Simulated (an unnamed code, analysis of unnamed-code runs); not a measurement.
Records of electronic-structure calculations.

### FePO4 (P3_121): does an added hole stay on Fe?

The cell holds 72 atoms: 12 Fe, 12 P and 48 O. Cell: a = 10.167 Å, b = 10.167 Å, c = 11.340 Å, α = 90.0°, β = 90.0°, γ = 120.0°. It derives from FePO4 (space group P3_121). Nearest the centre at fractional (0.385, 0.750, 0.833): O30 at 1.68 Å, O63 at 1.75 Å, O32 at 2.19 Å, P24 at 2.22 Å, Fe56 at 2.28 Å, Fe19 at 2.29 Å, O33 at 2.67 Å, O35 at 2.89 Å. The cell carries charge +1.

- method: plane-wave PAW DFT, PBEsol+U; relaxation of all atoms of a supercell at fixed charge in a uniform background; PAW set soft_1 (and 2 further levels or steps)
- program: the unnamed code and analysis of the unnamed code runs 0.2.0
- settings of one run: cutoff 420 eV, 1×1×1 k-mesh, smearing width 0.01 eV, sites (55, 18), host order ferromagnetic, high spin, PAW set soft 1, cell from the host's, relaxed in a run of its own, Hubbard terms Fe d U_eff 4 eV
- cost: 2 runs, 10 s in all on 1 × NVIDIA GB200 with 32 threads of Arm Neoverse V2, shared host (the runs of this entry)
- notes: The cell carries charge +1 in a uniform background. The run is spin-polarised, with a total moment of 59.00 μB a cell (absolute 59.08). One k-point samples the zone, so gaps and level spacings can miss the band edges.
- carrier trapped on the chosen site: no
- size of the moment change on that site: 0.01 μB

With PBEsol+U (4 eV) (Fe d 4.0 eV) the hole does not stay on the chosen Fe atom: it is spread over more than 30 atoms in effect, so no hop between such sites was computed. The magnetic order was assumed and need not be the ground state; parallel spins on neighbours help a carrier to spread. The search for lower electronic states was switched off. Another U, a hybrid or another start may give another answer.

### Can an added electron hop between Fe atoms in FeSO4 (Pnma)?

The cell holds 48 atoms: 8 Fe, 8 S and 32 O. Its edges and angles: a = 8.316 Å, b = 9.993 Å, c = 11.065 Å, α = 46.2°, β = 60.1°, γ = 73.7°. It derives from FeSO4 (space group Pnma). Nearest the centre at fractional (0.250, 0.250, 0.750): O43 at 1.40 Å, O35 at 1.41 Å, S13 at 2.30 Å, S9 at 2.33 Å, Fe7 at 2.41 Å, Fe8 at 2.42 Å, O21 at 2.45 Å, O17 at 2.48 Å. The cell carries charge −1.

| Quantity | Value |
| --- | --- |
| method | plane-wave PAW DFT, PBEsol+U; relaxation of all atoms of a supercell at fixed charge in a uniform background; PAW set soft_1 (and 3 further levels or steps) |
| program | unnamed code and analysis of the unnamed code runs 0.2.0 |
| settings of one run | cutoff 420 eV, 1×1×1 k-mesh, smearing width 0.01 eV, sites (7, 6), host order antiferromagnetic in the unit cell, high spin, PAW set soft 1, cell from the host's, relaxed in a run of its own, Hubbard terms Fe d U_eff 5 eV |
| cost | 14 runs, 62 s in all on 1 × NVIDIA GB200 with 32 threads of Arm Neoverse V2, shared host (the runs of this entry) |
| notes | The cell carries charge −1 in a uniform background. The run is spin-polarised, with a total moment of 1.00 μB a cell (absolute 30.44). One k-point samples the zone, so gaps and level spacings can miss the band edges. A straight line need not be the lowest path, so the true barrier at this U can be lower, or higher if the ends can still break their symmetry. The magnetic order was assumed and need not be the ground state. The total moment is locked, so a carrier of the other spin direction was not tried. Keep in mind: sampling at the zone centre alone can move energies of charged and open-shell states by tenths of an eV or more in cells of this size; the images are only 8.3 Å apart; gap and trapping depend on the U chosen (Fe d 5.0 eV). |
| barrier forward | 0.17 eV |
| barrier backward | 0.17 eV |
| distance of the two sites without the carrier | 4.83 Å |
| carrier at the midpoint | on one site |

On this line the electron must cross 0.17 eV to hop 4.83 Å; both ends have the same energy within 0.005 eV. At the midpoint the lowest state found keeps the carrier on one site.

## Can an added electron hop between Fe atoms in FeSO4 (Cmcm)?

The cell holds 96 atoms: 16 Fe, 16 S and 64 O. Cell: a = 11.659 Å, b = 11.659 Å, c = 11.659 Å, α = 126.3°, β = 92.7°, γ = 111.1°. It derives from FeSO4 (space group Cmcm). Nearest the centre at fractional (0.375, 0.375, 0.500): O52 at 1.50 Å, O43 at 1.50 Å, Fe6 at 1.62 Å, Fe11 at 1.65 Å, O77 at 2.38 Å, O83 at 2.44 Å, S21 at 2.85 Å, O92 at 2.89 Å. The cell carries charge −1.

- method: plane-wave PAW DFT, PBEsol+U; relaxation of all atoms of a supercell at fixed charge in a uniform background; PAW set soft_1 (and 3 further levels or steps)
- program: the unnamed code and analysis of the unnamed code runs 0.2.0
- settings of one run: cutoff 420 eV, 1×1×1 k-mesh, smearing width 0.01 eV, sites (5, 10), host order ferromagnetic, high spin, PAW set soft 1, cell from the host's, relaxed in a run of its own, Hubbard terms Fe d U_eff 5 eV
- cost: 14 runs, 2.9 min in all on 1 × NVIDIA GB200 with 32 threads of Arm Neoverse V2, shared host (the runs of this entry)
- notes: The cell carries charge −1 in a uniform background. The run is spin-polarised, with a total moment of 63.00 μB a cell (absolute 63.14). One k-point samples the zone, so gaps and level spacings can miss the band edges. A straight line need not be the lowest path, so the true barrier at this U can be lower, or higher if the ends can still break their symmetry. The magnetic order was assumed and need not be the ground state. The total moment is locked, so a carrier of the other spin direction was not tried.
- barrier forward: 0.13 eV
- barrier backward: 0.13 eV
- distance of the two sites without the carrier: 3.30 Å
- carrier at the midpoint: shared

On this line the electron must cross 0.13 eV to hop 3.30 Å; both ends have the same energy within 0.005 eV. At the midpoint the lowest state found shares the carrier between both sites, and no finished start kept it on one. That fits an adiabatic hop but does not prove it, since self-interaction left by this U favours sharing too.

[Hosts, paths, dates, database ids (printed as entryN), source tags and the programs' standing remarks are cut or masked in the printed files.]
